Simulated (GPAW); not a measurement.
**LiF (Griceite): optical spectrum from first principles**

Aim: the dielectric function of LiF (Griceite), and the optical constants that follow from it.

Main program and level: GPAW 26.7.0; DFT, PBE, plane-wave PAW (GPAW data sets), scalar-relativistic, RPA, optical limit.

## (1) The structure

Symmetry: Fm-3m, No. 225, cubic system. The conventional cell has a = 4.028 Å, b = 4.028 Å, c = 4.028 Å, α = 90.00°, β = 90.00°, γ = 90.00°. Nearest to F lie 6 Li at 2.01 Å. Li has 6 F at 2.01 Å nearest. Farther neighbours and most contacts between anions are not listed.

## (2) Ground state

The self-consistent density comes first; it also tells whether there is a gap, which decides the occupations and the need for a Drude term.

This step: DFT, PBE, plane-wave PAW (GPAW data sets), scalar-relativistic, ground state (GPAW 26.7.0).

gs.py

```python
from ase import Atoms
from ase.dft.bandgap import bandgap
from gpaw import GPAW, PW, FermiDirac

atoms = Atoms(['F', 'Li'],
              cell=[[0.000000000000, 2.014000000000, 2.014000000000],
                    [2.014000000000, 0.000000000000, 2.014000000000],
                    [2.014000000000, 2.014000000000, 0.000000000000]],
              scaled_positions=[[0.500000000000, 0.500000000000, 0.500000000000],
                                [0.000000000000, 0.000000000000, 0.000000000000]],
              pbc=[True, True, True])
atoms.calc = GPAW(mode=PW(500), xc='PBE', kpts={'size': (10, 10, 10), 'gamma': True},
                  occupations=FermiDirac(0.05), maxiter=150, txt='gs.txt')
print('energy (eV)', atoms.get_potential_energy())
print('Fermi level (eV)', atoms.calc.get_fermi_level())
print('valence electrons', atoms.calc.get_number_of_electrons())
print('gap (eV)', bandgap(atoms.calc, output=None)[0])
print('direct gap (eV)', bandgap(atoms.calc, direct=True, output=None)[0])
atoms.calc.write('gs.gpw')
```

Started as:

```console
$ OMP_NUM_THREADS=1 python gs.py
```

Numbers of over 12 decimals in the logs are rounded to 6 here.

The program printed:

```text
__  _  _
 | _ |_)|_||  |
 |__||  | ||/\| - 26.7.0

Versions:
  Python: 3.12.14
  ASE:    3.29.0
  Numpy:  2.5.5
  Scipy:  1.18.1
  Libxc:  7.0.0

Input parameters:
  mode=PW(ecut=500.0),
  kpts=MonkhorstPack(size=(10, 10, 10), gamma=True),
  maxiter=150,
  occupations=Occupations(name='fermi-dirac', width=0.05, fixmagmom=False),
  xc=XC(name='PBE')

Diagonalizing LCAO Hamiltonian
Converting LCAO to pw mode

              F

       Li

Atoms  # Å, Bohr magnetons
|   | symbol |        x |        y |        z |    initial magnetic moments |
| 0 |      F | 2.014000 | 2.014000 | 2.014000 | ( 0.0000,  0.0000,  0.0000) |
| 1 |     Li | 0.000000 | 0.000000 | 0.000000 | ( 0.0000,  0.0000,  0.0000) |

Unit cell  # Å
| periodic |        x |        y |        z |  lengths |    angles |
|      yes | 0.000000 | 2.014000 | 2.014000 | 2.848226 | 60.000000 |
|      yes | 2.014000 | 0.000000 | 2.014000 | 2.848226 | 60.000000 |
|      yes | 2.014000 | 2.014000 | 0.000000 | 2.848226 | 60.000000 |

Number of symmetries: 48
Symmetry operations  # r_c * U_cc + t_c -> r_c
|    | kind |            matrix            |
|  0 |  σ   |  1, 0, 0,  1, 0,-1,  1,-1, 0 |
|  1 |  C2  |  1, 0, 0,  1,-1, 0,  1, 0,-1 |
|  2 |  E   |  1, 0, 0,  0, 1, 0,  0, 0, 1 |
|  3 |  σ   |  1, 0, 0,  0, 0, 1,  0, 1, 0 |
|  4 |  C4  |  1, 0,-1,  1, 0, 0,  1,-1, 0 |
|  5 |  S6  |  1, 0,-1,  1,-1, 0,  1, 0, 0 |
|  6 |  σ   |  1, 0,-1,  0, 1,-1,  0, 0,-1 |
|  7 |  C3  |  1, 0,-1,  0, 0,-1,  0, 1,-1 |
|  8 |  S6  |  1,-1, 0,  1, 0, 0,  1, 0,-1 |
|  9 |  C4  |  1,-1, 0,  1, 0,-1,  1, 0, 0 |
| 10 |  C3  |  1,-1, 0,  0,-1, 1,  0,-1, 0 |
| 11 |  σ   |  1,-1, 0,  0,-1, 0,  0,-1, 1 |
| 12 |  σ   |  0, 1, 0,  1, 0, 0,  0, 0, 1 |
| 13 |  C4  |  0, 1, 0,  0, 1,-1, -1, 1, 0 |
| 14 |  C3  |  0, 1, 0,  0, 0, 1,  1, 0, 0 |
| 15 |  S6  |  0, 1, 0, -1, 1, 0,  0, 1,-1 |
| 16 |  C2  |  0, 1,-1,  1, 0,-1,  0, 0,-1 |
| 17 |  σ   |  0, 1,-1,  0, 1, 0, -1, 1, 0 |
| 18 |  S4  |  0, 1,-1,  0, 0,-1,  1, 0,-1 |
| 19 |  C4  |  0, 1,-1, -1, 1, 0,  0, 1, 0 |
| 20 |  C3  |  0, 0, 1,  1, 0, 0,  0, 1, 0 |
| 21 |  σ   |  0, 0, 1,  0, 1, 0,  1, 0, 0 |
| 22 |  S6  |  0, 0, 1,  0,-1, 1, -1, 0, 1 |
| 23 |  C4  |  0, 0, 1, -1, 0, 1,  0,-1, 1 |
| 24 |  S4  |  0, 0,-1,  1, 0,-1,  0, 1,-1 |
| 25 |  C3  |  0, 0,-1,  0, 1,-1,  1, 0,-1 |
| 26 |  C2  |  0, 0,-1,  0,-1, 0, -1, 0, 0 |
| 27 |  S6  |  0, 0,-1, -1, 0, 0,  0,-1, 0 |
| 28 |  S4  |  0,-1, 1,  1,-1, 0,  0,-1, 0 |
| 29 |  C4  |  0,-1, 1,  0, 0, 1, -1, 0, 1 |
| 30 |  C2  |  0,-1, 1,  0,-1, 0,  1,-1, 0 |
| 31 |  σ   |  0,-1, 1, -1, 0, 1,  0, 0, 1 |
| 32 |  C3  |  0,-1, 0,  1,-1, 0,  0,-1, 1 |
| 33 |  S6  |  0,-1, 0,  0, 0,-1, -1, 0, 0 |
| 34 |  S4  |  0,-1, 0,  0,-1, 1,  1,-1, 0 |
| 35 |  C2  |  0,-1, 0, -1, 0, 0,  0, 0,-1 |
| 36 |  C2  | -1, 1, 0,  0, 1, 0,  0, 1,-1 |
| 37 |  S6  | -1, 1, 0,  0, 1,-1,  0, 1, 0 |
| 38 |  S4  | -1, 1, 0, -1, 0, 1, -1, 0, 0 |
| 39 |  C3  | -1, 1, 0, -1, 0, 0, -1, 0, 1 |
| 40 |  S6  | -1, 0, 1,  0, 0, 1,  0,-1, 1 |
| 41 |  C2  | -1, 0, 1,  0,-1, 1,  0, 0, 1 |
| 42 |  C3  | -1, 0, 1, -1, 1, 0, -1, 0, 0 |
| 43 |  S4  | -1, 0, 1, -1, 0, 0, -1, 1, 0 |
| 44 |  C2  | -1, 0, 0,  0, 0,-1,  0,-1, 0 |
| 45 |  i   | -1, 0, 0,  0,-1, 0,  0, 0,-1 |
| 46 |  σ   | -1, 0, 0, -1, 1, 0, -1, 0, 1 |
| 47 |  C2  | -1, 0, 0, -1, 0, 1, -1, 1, 0 |

BZ-sampling:
  Number of BZ points: 1000
  Number of IBZ points: 47

  Monkhorst-Pack size: [10, 10, 10]
  Monkhorst-Pack shift: [0.05, 0.05, 0.05]

K-points  # in reciprocal-cell coordinates
|     |                                coordinates |     weight |
|   0 | (  0.00000000,   0.00000000,   0.00000000) | 0.00100000 |
|   1 | (  0.10000000,   0.10000000,   0.00000000) | 0.00600000 |
|   2 | (  0.10000000,   0.10000000,   0.10000000) | 0.00800000 |
|   3 | (  0.20000000,   0.10000000,   0.10000000) | 0.01200000 |
|   4 | (  0.20000000,   0.20000000,   0.00000000) | 0.00600000 |
|   5 | (  0.20000000,   0.20000000,   0.10000000) | 0.02400000 |
|   6 | (  0.20000000,   0.20000000,   0.20000000) | 0.00800000 |
|   7 | (  0.30000000,   0.20000000,   0.10000000) | 0.02400000 |
|   8 | (  0.30000000,   0.20000000,   0.20000000) | 0.02400000 |
|   9 | (  0.30000000,   0.30000000,   0.00000000) | 0.00600000 |
| ... |                                            |            |
|  46 | (  0.50000000,   0.50000000,   0.50000000) | 0.00400000 |

Plane wave coefficients: 424
Cutoff: 500.0 eV

Spin-components: 1 (collinear spins)
Bands:           8
Projectors:      8
Spin-degeneracy: 2
Datatype:        complex128

Parallelization:
  kpt:    1
  domain: 1
  band:   1

Density:
  Valence electrons: 8.0
  Components: 1
  Grid points: [15 15 15]
  Charge: 0.0  # |e|

Potential:
  Grid points: [15 15 15]

species:
  F:
    name:    Fluorine
    id:
    Z:       9.0
    valence: 7
    core:    2
    charge:  0.0  # [|e|]
    compensation charges:
      type: gauss
      rc: 0.20  # [Å]
      lmax: 2
    cutoffs:
      filter: 1.14  # [Å]
      core: 0.74  # [Å]
    projectors
    | kind |    occ | energy [eV] | rcut [Å] |
    |   2s |  2.000 |     -29.898 |    0.635 |
    |   2p |  5.000 |     -11.110 |    0.635 |
    |    s |        |      -2.687 |    0.635 |
    |    p |        |      16.102 |    0.635 |
    |    d |        |       0.000 |    0.635 |

    Using partial waves for F as LCAO basis

  Li:
    name:    Lithium
    id:
    Z:       3.0
    valence: 1
    core:    2
    charge:  0.0  # [|e|]
    compensation charges:
      type: gauss
      rc: 0.33  # [Å]
      lmax: 2
    cutoffs:
      filter: 1.91  # [Å]
      core: 2.55  # [Å]
    projectors
    | kind |    occ | energy [eV] | rcut [Å] |
    |   2s |  1.000 |      -2.874 |    1.058 |
    |   2p |  0.000 |      -1.090 |    1.058 |
    |    s |        |      24.337 |    1.058 |

    Using partial waves for Li as LCAO basis

Reference energy: -2916.868605  # eV

eigensolver:
  PPCG
  Converge bands: occupied
  niter=2

density mixing:
  MSR1-Mixer
  Pratt-step length: 0.05
  Maximum mixing coefficient: 0.75
  Old densities: 10
  SVD Regularization: 0.005
  Good broyden scale: 1.0
  Trust region scale: 1.0
  Backstep threshold: 4.0
  History deletion threshold: 6.0
  Fourier metric: weight=20.0, sigma=0.015

occupation numbers:
  Fermi-Dirac:
    width: 0.0500  # eV

poisson solver:
  ecut: 4000.0  # eV

xc functional:
  name: PBE with 2 nearest neighbor stencil

convergence criteria:
- Maximum [total energy] change in last 3 cyles: 0.0005 eV / valence electron
- Maximum integral of absolute [dens]ity change: 0.0001 electrons / valence electron
- Maximum integral of absolute [eigenst]ate change: 4e-08 eV^2 / valence electron
maximum number of iterations: 150

SCF iterations
|iter     |      energy | eigst |  dens |
|iter:   1||   -9.598777 | -0.64 |       |
|iter:   2||   -9.548057 | -2.80 | -1.08 |
|iter:   3||   -9.409411 | -1.39 | -1.12 |
|iter:   4||   -9.417445 | -3.85 | -1.55 |
|iter:   5||   -9.421328 | -3.68 | -1.86 |
|iter:   6||   -9.421358c| -6.27 | -3.06 |
|iter:   7||   -9.421373c| -6.66 | -3.39 |
|iter:   8||   -9.421374c| -7.82c| -4.87c|

Converged in 8 steps
SCF loop duration: 1.986 s (0.248 s/step)
Energy contributions relative to reference atoms: (reference = -2916.868605)

Energy contributions:
  Kinetic:          11.250670
  Coulomb:         -10.997708
  Zero:              0.240798
  External:          0.000000
  Xc:               -9.915133
  Entropy:          -0.000000
  Spinorbit:         0.000000
  ----------------------------
  Free energy:      -9.421374
  Extrapolated:     -9.421374

dipole moment: (-2.308561, -2.308561, -2.308561)  # |e|*Ang

Fermi level: 2.919
Eigenvalues  # (at kpt = [0.000, 0.000, 0.000])
| band index |      eig [eV] | occ [0-2] |
|          0 |       -20.714 |     2.000 |
|          1 |        -0.676 |     2.000 |
|          2 |        -0.675 |     2.000 |
|          3 |        -0.675 |     2.000 |
|          4 |         8.388 |     0.000 |
|          5 |        23.529 |     0.000 |
|          6 |        23.529 |     0.000 |
|          7 |        23.530 |     0.000 |

Gap: 9.061 eV
Transition (v -> c):
  (s=0, k=3, n=3, [0.20, 0.10, 0.10]) -> (s=0, k=0, n=4, [0.00, 0.00, 0.00])
Direct/indirect transitions are different
Direct gap: 9.063 eV
Transition at: (s=0, k=0, n=3, [0.00, 0.00, 0.00])

--- standard output ---
energy (eV) -9.421374
Fermi level (eV) 2.918536
valence electrons 8.0
gap (eV) 9.060626
direct gap (eV) 9.063349
```

Wall time 4.5 s (1 thread of Intel Xeon Platinum 8488C (Sapphire Rapids), shared host); peak memory 0.13 GiB.

Read-outs, printed or worked out from the files:

```
energy                 : -9.421 eV
Fermi energy           : 2.919 eV
gap on the k-mesh      : 9.061 eV
direct gap on the mesh : 9.063 eV
electrons              : 8
```

There is a gap, 9.06 eV on this mesh (points off the mesh can give less), so no carriers' term is needed.

## (3) Bands for the response

At the fixed density, many empty bands are solved on the mesh of the response, since the spectrum sums over them.

This step: DFT, PBE, plane-wave PAW (GPAW data sets), scalar-relativistic, bands at fixed density (GPAW 26.7.0).

nscf.py

```python
from ase.dft.bandgap import bandgap
from gpaw import GPAW, FermiDirac

calc = GPAW('gs.gpw').fixed_density(kpts={'size': (15, 15, 15), 'gamma': True}, nbands=21, convergence={'bands': 15},
                                    occupations=FermiDirac(0.001), txt='nscf.txt')
print('gap (eV)', bandgap(calc, output=None)[0])
print('direct gap (eV)', bandgap(calc, direct=True, output=None)[0])
print('top band over the Fermi level (eV)', min(calc.get_eigenvalues(kpt=k)[14] for k in range(len(calc.get_ibz_k_points()))) - calc.get_fermi_level())
calc.write('full.gpw', mode='all')
```

Started as:

```console
$ OMP_NUM_THREADS=1 python nscf.py
```

The program printed:

```text
Diagonalizing LCAO Hamiltonian
Converting LCAO to pw mode
convergence criteria:
- Maximum integral of absolute [eigenst]ate change: 4e-08 eV^2 / valence electron
maximum number of iterations: 150

SCF iterations
|iter     |      energy | eigst |  dens |
|iter:   1||             | +2.99 |       |
|iter:   2||             | +1.20 |       |
|iter:   3||             | -1.41 |       |
|iter:   4||             | -3.20 |       |
|iter:   5||             | -5.12 |       |
|iter:   6||             | -6.61 |       |
|iter:   7||             | -7.79c|       |
SCF steps: 7
  __  _  _
 | _ |_)|_||  |
 |__||  | ||/\| - 26.7.0

Versions:
  Python: 3.12.14
  ASE:    3.29.0
  Numpy:  2.5.5
  Scipy:  1.18.1
  Libxc:  7.0.0

Input parameters:
  mode=PW(ecut=500.0),
  convergence={'bands': 15},
  gpts=array([15, 15, 15]),
  kpts=MonkhorstPack(size=(15, 15, 15), gamma=True),
  maxiter=150,
  nbands=21,
  occupations=Occupations(name='fermi-dirac', width=0.001, fixmagmom=False),
  parallel={},
  xc=XC(name='PBE')

--- standard output ---
gap (eV) 9.061145
direct gap (eV) 9.063349
top band over the Fermi level (eV) 36.470723
```

Elapsed: 10 s, on 1 thread; peak memory 0.16 GiB.

## (4) Dielectric function, RPA

Transitions between filled and empty bands, summed over the zone, give the optical response, so mesh, band count and broadening shape it.

The induced potential is part of this response.

This step: DFT, PBE, plane-wave PAW (GPAW data sets), scalar-relativistic, RPA, optical limit (GPAW 26.7.0).

df.py

```python
from gpaw.response.df import DielectricFunction

df = DielectricFunction('full.gpw', frequencies={'type': 'nonlinear', 'domega0': 0.03, 'omega2': 8},
                        ecut=50,
                        eta=0.15,
                        nbands=15,
                        txt='df.txt')
for direction in ['x']:
    df.get_dielectric_function(xc='RPA', direction=direction, filename=f'df_{direction}.csv')
```

Started as:

```console
$ OMP_NUM_THREADS=1 python df.py
```

The program printed:

```text
Using integrator: PointIntegrator
NonLinearFrequencyDescriptor(from 0.000 to 66.562 eV, 500 points)
Nonperiodic BCs:  [False False False]
Using integrator: PointIntegrator
NonLinearFrequencyDescriptor(from 0.000 to 66.562 eV, 500 points)
Nonperiodic BCs:  [False False False]

Calculating chi0 body with:
    Ground state adapter containing:
    Number of spins: 1
    Number of kpoints: 3375
    Number of irreducible kpoints: 120
    Number of completely occupied states: 4
    Number of partially occupied states: 4

    Linear response parametrization:
    q_c: [0.0, 0.0, 0.0]
    Number of frequency points: 500
    Planewave cutoff: 50.0
    Number of bands: 15
    Number of planewaves: 15
    Broadening (eta): 0.15

Integrating chi0 body.

Symmetries of q_c:
    Direct symmetries (Uq -> q): 48
    Indirect symmetries (TUq -> q): 0
In total 48 allowed symmetries.

120 groups of equivalent kpoints. 96.444444% reduction.

Integral kind: spectral function

Calculating chi0 optical extensions with:
    Ground state adapter containing:
    Number of spins: 1
    Number of kpoints: 3375
    Number of irreducible kpoints: 120
    Number of completely occupied states: 4
    Number of partially occupied states: 4

    Linear response parametrization:
    Number of frequency points: 500
    Planewave cutoff: 50.0
    Number of bands: 15
    Number of planewaves: 15
    Broadening (eta): 0.15
Integrating chi0 head and wings.

Symmetries of q_c:
    Direct symmetries (Uq -> q): 48
    Indirect symmetries (TUq -> q): 0
In total 48 allowed symmetries.

120 groups of equivalent kpoints. 96.444444% reduction.

Integral kind: spectral function wings
```

The job ended after 3 s (1 thread; peak memory 0.18 GiB).

Read-outs, printed or worked out from the files:

- electronic dielectric constant ε∞, mean over x, y and z (by symmetry where fewer were run): 1.928
- main peak of Im epsilon, first axis: 11.26 eV

Some rows of df_x.csv (energy; Re and Im without local fields; Re and Im with them):

```text
0.000000, 1.994725, -0.000000, 1.927558, -0.000000
0.429336, 1.995558, 0.000583, 1.928339, 0.000546
0.878195, 1.998222, 0.001201, 1.930837, 0.001126
1.347938, 2.003017, 0.001868, 1.935335, 0.001752
1.840057, 2.010331, 0.002601, 1.942199, 0.002442
2.356191, 2.020676, 0.003426, 1.951911, 0.003218
2.898142, 2.034734, 0.004378, 1.965122, 0.004116
3.467895, 2.053448, 0.005509, 1.982727, 0.005186
4.067647, 2.078153, 0.006899, 2.006002, 0.006506
4.699832, 2.110821, 0.008683, 2.036839, 0.008205
5.367152, 2.154514, 0.011093, 2.078190, 0.010514
6.072622, 2.214327, 0.014586, 2.134994, 0.013881
6.819608, 2.299621, 0.020182, 2.216389, 0.019315
7.611886, 2.430542, 0.030780, 2.342205, 0.029709
8.453705, 2.666465, 0.060288, 2.571543, 0.059063
9.349861, 3.109989, 0.434482, 3.005229, 0.438346
10.305790, 3.282610, 0.979519, 3.145292, 0.980532
11.327680, 2.360790, 2.376666, 2.207643, 2.324529
12.422601, 1.266301, 1.670590, 1.124011, 1.605576
13.598673, 1.154279, 1.009341, 1.007415, 0.937028
```

Values under the direct gap are tails of Lorentzian lines. The Im ε, E ∥ x by photon energy; read off at these points:

```csv
photon energy (eV),"Im ε, E ∥ x"
0.00,0
0.50,6.4e-4
1.00,0.00129
1.50,0.00196
2.00,0.00268
2.50,0.00345
3.00,0.00430
3.50,0.00525
4.00,0.00635
4.50,0.00763
5.00,0.00916
5.50,0.0111
6.00,0.0135
6.50,0.0167
7.00,0.0211
7.50,0.0277
8.00,0.0389
8.50,0.0624
9.00,0.169
9.50,0.540
10.00,0.907
10.50,1.29
11.00,2.16
11.25,2.37
11.50,2.26
12.00,1.95
12.50,1.47
13.00,1.30
13.50,1.07
```

The Re ε, E ∥ x by photon energy:

```csv
photon energy (eV),"Re ε, E ∥ x"
0.0,1.93
0.5,1.93
1.0,1.93
1.5,1.94
2.0,1.94
2.5,1.96
3.0,1.97
3.5,1.98
4.0,2.00
4.5,2.03
5.0,2.05
5.5,2.09
6.0,2.13
6.5,2.18
7.0,2.24
7.5,2.32
8.0,2.43
8.5,2.59
9.0,2.87
9.5,3.04
10.0,3.07
10.5,3.15
11.0,2.96
11.5,2.01
12.0,1.46
12.5,1.20
13.0,1.15
13.5,0.922
```

The loss function −Im 1/ε at q → 0, E ∥ x has structure finer than the step of the table below, so its rows give means over 0.5 eV, whole bins alone (the curve runs from 0 to 14.0 eV). Peaks (eV: height): 13.51: 0.538.

Values under the direct gap are tails of Lorentzian lines. Loss function −Im 1/ε at q → 0, E ∥ x against energy loss; means over each step:

```csv
energy loss (eV),"loss function −Im 1/ε at q → 0, E ∥ x"
0.5,1.7e-4
1.0,3.4e-4
1.5,5.2e-4
2.0,7.1e-4
2.5,9.0e-4
3.0,0.00111
3.5,0.00134
4.0,0.00158
4.5,0.00186
5.0,0.00217
5.5,0.00254
6.0,0.00298
6.5,0.00352
7.0,0.00421
7.5,0.00517
8.0,0.00663
8.5,0.00951
9.0,0.0227
9.5,0.0568
10.0,0.0844
10.5,0.107
11.0,0.159
11.5,0.251
12.0,0.321
12.5,0.391
13.0,0.425
13.5,0.487
```

Table of refractive index n and extinction k by photon energy:

```csv
photon energy (eV),n,k
0.0,1.39,0
0.5,1.39,2.3e-4
1.0,1.39,4.6e-4
1.5,1.39,7.0e-4
2.0,1.39,9.6e-4
2.5,1.40,0.00123
3.0,1.40,0.00153
3.5,1.41,0.00186
4.0,1.42,0.00224
4.5,1.42,0.00268
5.0,1.43,0.00320
5.5,1.44,0.00383
6.0,1.46,0.00462
6.5,1.48,0.00565
7.0,1.50,0.00705
7.5,1.52,0.00911
8.0,1.56,0.0125
8.5,1.61,0.0194
9.0,1.70,0.0497
9.5,1.75,0.154
10.0,1.77,0.256
10.5,1.81,0.357
11.0,1.82,0.593
11.5,1.59,0.711
12.0,1.39,0.698
12.5,1.24,0.590
13.0,1.20,0.541
13.5,1.08,0.494
```

Table of reflectivity at normal incidence, E ∥ x by photon energy; read off at these points:

```csv
photon energy (eV),"reflectivity at normal incidence, E ∥ x (%)"
0.00,2.64
0.50,2.65
1.00,2.66
1.50,2.68
2.00,2.72
2.50,2.76
3.00,2.81
3.50,2.88
4.00,2.96
4.50,3.05
5.00,3.17
5.50,3.31
6.00,3.48
6.50,3.70
7.00,3.96
7.50,4.30
8.00,4.77
8.50,5.46
9.00,6.70
9.50,7.74
10.00,8.53
10.50,9.76
11.00,12.3
11.25,12.6
11.50,11.8
12.00,10.3
12.50,7.58
12.75,8.29
13.00,6.48
13.34,7.19
13.50,5.48
```

At chosen wavelengths:

```csv
wavelength (nm),n,k,R (%),1/α
1550,1.39,0.000,2.7,334 µm
1064,1.39,0.001,2.7,156 µm
800,1.39,0.001,2.7,87 µm
405,1.40,0.002,2.8,21 µm
365,1.41,0.002,2.9,16 µm
308,1.42,0.002,3.0,11 µm
248,1.43,0.003,3.2,6.2 µm
```

Below the direct gap, k and the depth come from the tails of the Lorentzian lines, not from transitions.

## (5) Outcome

```yaml
electronic_dielectric_constant_eps_infinity_mean_over_x_y_and_z_by_symmetry_where_fewer_were_run_rpa: 1.93
main_peak_of_im_epsilon_first_axis: 11.3 eV
```

**Reading.** At this level (PBE, RPA) LiF has ε∞ = 1.93 and n = 1.39 at 1550 nm, and Im ε peaks at 11.3 eV. On the mesh the gap is 9.06 eV and the least direct gap 9.06 eV. Local fields change the static value along x from 1.99 to 1.93 (-3 %). Distinct maxima of Im ε, read by a parabola through the highest points, lie at 11.26 eV (2.4) and 12.72 eV (1.6). Excitons and phonon-assisted transitions are missing; PBE gaps are as a rule too small, which pulls the onset down and ε∞ up. The sum runs over mesh points, so small or evenly spaced maxima can still be ripples of the mesh. In this version of GPAW the matrix elements of the optical limit are incomplete, which can lower ε − 1 by up to a tenth where first-row anions or d states rule, and shift it by more in d metals.

[Machine, clock and banner lines and Python warnings are left out of the logs.]

[Logs are printed without paths, hosts, clocks, repeated set-up lines and the standing remarks that a program may print on its own settings, such as how far it seeks lower states.]

[Hosts, paths, dates, database ids (printed as entryN), source tags and the programs' standing remarks are cut or masked in the printed files.]
